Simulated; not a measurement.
**Predicting a coupling of CrN from a short series in isotropic strain**

How does one exchange coupling of CrN follow strain? One row of the series is withheld as a test of the fit.

Calculated with an electronic-structure code; PBEsol with U = 3.5 eV on Cr d; plane-wave spin-polarised DFT, collinear, PAW, exchange couplings from one run's states; PAW set soft_1.

In doubt: warnings of the run leave room for a lower electronic state (in some of the runs), so energies may not be the lowest and differences between runs may mislead.

### 1. The starting structure

It takes space group R-3m (No. 166, trigonal). Conventional cell: a = 3.009 Å, b = 3.009 Å, c = 6.840 Å, α = 90.00°, β = 90.00°, γ = 120.00°. Nearest to Cr lie 6 N at 2.08 Å. Nearest to N lie 6 Cr at 2.08 Å. Farther neighbours and most contacts between anions are not listed.

### 2. The reference run

Input file input.yaml:

```yaml
crystal:
  lattice:
    - [1.5045756221, 0.8686671404, 4.560258068]
    - [-1.5045756221, 0.8686671404, 4.560258068]
    - [0.0, -1.7373342808, 4.560258068]
  atoms:
    - { symbol: Cr, position: [0.5, 0.5, 0.5], spin: 2.5 }
    - { symbol: Cr, position: [0.0, 0.0, 0.0], spin: -2.5 }
    - { symbol: "N", position: [0.749986, 0.749986, 0.749986] }
    - { symbol: "N", position: [0.250014, 0.250014, 0.250014] }
magnetization:
  spin_polarized: true
kpoints:
  mp_grid: { grid: [10, 10, 10] }
  band_path:
    path:
      - [0.0, 0.0, 0.0]
      - [0.5, 0.5, 0.5]
      - [0.8091432877, 0.1908567123, 0.5]
      - [0.5, -0.1908567123, 0.1908567123]
      - [0.5, 0.0, 0.0]
      - [0.0, 0.0, 0.0]
      - [0.3454283561, -0.3454283561, 0.0]
    npoints: 11
hamiltonian:
  xc: pbesol
  hubbard:
    sites: [{ species: Cr, l: d, u_eff: 3.5, starting_ns: occupation_matrices }]
    projectors: ortho-atomic
  pseudopotentials: { kind: paw, paw: { folder: soft_1 }, xc_functional: pbe }
scf:
  occupations: { method: fermi_dirac, width: 0.05 }
  lower_state_search: "off"
output:
  write_bands: true
  eigenstates:
    nscf_kmesh: { grid: [10, 10, 10] }
    top_band: c38
    exchange_couplings: { magnetic: [{ species: Cr }] }
checkpoint:
  read: ground.run
```

Launch:

```sh
$ dft run input.yaml --threads 4 --pin off --max-ram 8192MiB --backend cpu --events-out ev --progress --plain --runs-dir out
```

Numbers of over 12 decimals in the logs are rounded to 6 here.

The log of the run:

```text
[...]
k-point 1 ↑: bands = [... 15 lower, 14.2686, 14.7977, 15.4593, 15.8227, 17.1576, 18.0362, 19.4482, 19.6536, ... 3 higher]
  k-point 2 ↑: bands = [... 15 lower, 13.4649, 14.4979, 15.2584, 15.7758, 17.6772, 18.9116, 19.3071, 19.9512, ... 3 higher]
  k-point 115 ↓: bands = [... 15 lower, 13.3173, 13.8490, 13.8490, 15.2958, 19.1834, 19.1834, 19.2795, 19.4016, ... 3 higher]
Occupation matrices written to <dir>
[key lines of the parts left out:]
SCF converged after 15 iterations
Magnetization: 0.0000 μB (19.0000 up, 19.0000 down)
Free energy (F): -7452.728686 eV
Fermi energy:    16.639516 eV
```

Run time: 6.4 min. Hardware: 4 threads of Arm Neoverse V1, shared host; peak memory 1.2 GiB; 25 min of CPU time.

The state is antiferromagnetic, the couplings are taken by the formula for constrained moments, and E = −Σ J_ij e_i·e_j over ordered pairs of unit vectors. The series follows the Cr–Cr pairs at 2.87 Å that are the strongest in this run. The other runs scale the cell and the atoms with it by 1 + ε, without relaxing, and converge the same order anew.

### 3. The series

| strain ε (%) | J (meV) | mean-field temperature (K) | largest moment (μB) | cheapest rotation on the mesh | gap |
| --- | --- | --- | --- | --- | --- |
| -4 | -17.99 | 1040 | 2.32 | not negative | open |
| -2 | -15.02 | 946 | 2.41 | not negative | open |
| -1 | ? | ? | ? | ? | ? |
| 0 | -12.22 | 858 | 2.50 | not negative | open |
| +2 | -9.749 | 785 | 2.58 | not negative | open |
| +4 | -7.555 | 721 | 2.67 | not negative | open |

The cheapest rotation is the lowest energy of a small turn of the moments; a negative one marks a state that is not the lowest by its couplings. Wanted: J at strain ε = -1 %.

### 4. The fit

J is a net of several terms, and no law is assured; as a first guess try a power of the distance, |J| ∝ d^(−n), a straight line of ln|J| against ln(1 + ε): ln|J| = a + b ln(1 + ε), with n = −b.

| x = ln(1 + ε) | y = ln\|J\| | x − x̄ | y − ȳ | fit |
| --- | --- | --- | --- | --- |
| -0.04082 | 2.890 | -0.0404 | 0.409 | 2.918 |
| -0.02020 | 2.709 | -0.0198 | 0.229 | 2.695 |
| 0 | 2.503 | 4.0e-4 | 0.0227 | 2.476 |
| 0.01980 | 2.277 | 0.0202 | -0.203 | 2.262 |
| 0.03922 | 2.022 | 0.0396 | -0.458 | 2.052 |

With x̄ = -4.00e-4 and ȳ = 2.480, least squares gives b = Σ(x − x̄)(y − ȳ)/Σ(x − x̄)² = -10.82 and a = ȳ − b x̄ = 2.476. At x = -0.01005 the line gives y = 2.585, so J = -13.3 meV.

### 5. What came out

| Quantity | Value |
| --- | --- |
| J predicted by the fit | -13.3 meV |
| J of the withheld run | -13.6 meV |
| mean-field temperature of the withheld run | 900 K |
| largest moment of the withheld run | 2.45 μB |
| its cheapest rotation and gap | not negative, open |

What this shows: The fit predicts -13.3 meV, and the withheld run gave -13.6 meV: a miss of 2.4 %. The line holds the rows used within 3 % of J.

What this leaves open: Computed site moments are counted inside spheres whose size follows the cell. Atoms were strained with the cell and not relaxed. Temperatures are mean-field values for classical spins, which lie above the model's own transition. Against total energies, these couplings put the other orders at 104 meV («antiferro q=(0,1/2,1/2) +−−+», self-consistent 102), 113 meV («antiferro q=(1/2,1/2,1/2) +−+−», self-consistent 121), 129 meV («antiferro q=(0,1/2,1/2) +−+−», self-consistent 128) and 196 meV («ferro ++», self-consistent 236) a magnetic atom above «antiferro +−» (free energies at a smearing of 0.05 eV; pairs out to 9.3 Å, the last 1 Å of which moves the sums by up to 4.9 meV; q in fractions of the reciprocal vectors of the smallest cell). The cell is a computed entry of a database, at its computed volume; whether it is the phase that this substance takes at low temperature was not checked, so the results belong to this structure alone. The program's own search for lower states was off in the run that this rests on.

[Logs and program files are shortened in this print: banners, set-up blocks, solver, clock and traceback lines can be left out without a mark of their own.]

[Logs are printed without paths, hosts, clocks, repeated set-up lines and the standing remarks that a program may print on its own settings, such as how far it seeks lower states.]

[Hosts, paths, dates, database ids (printed as entryN), source tags and the programs' standing remarks are cut or masked in the printed files.]

[Where a cell is said to come from a database of computed structures, the database is the Materials Project.]
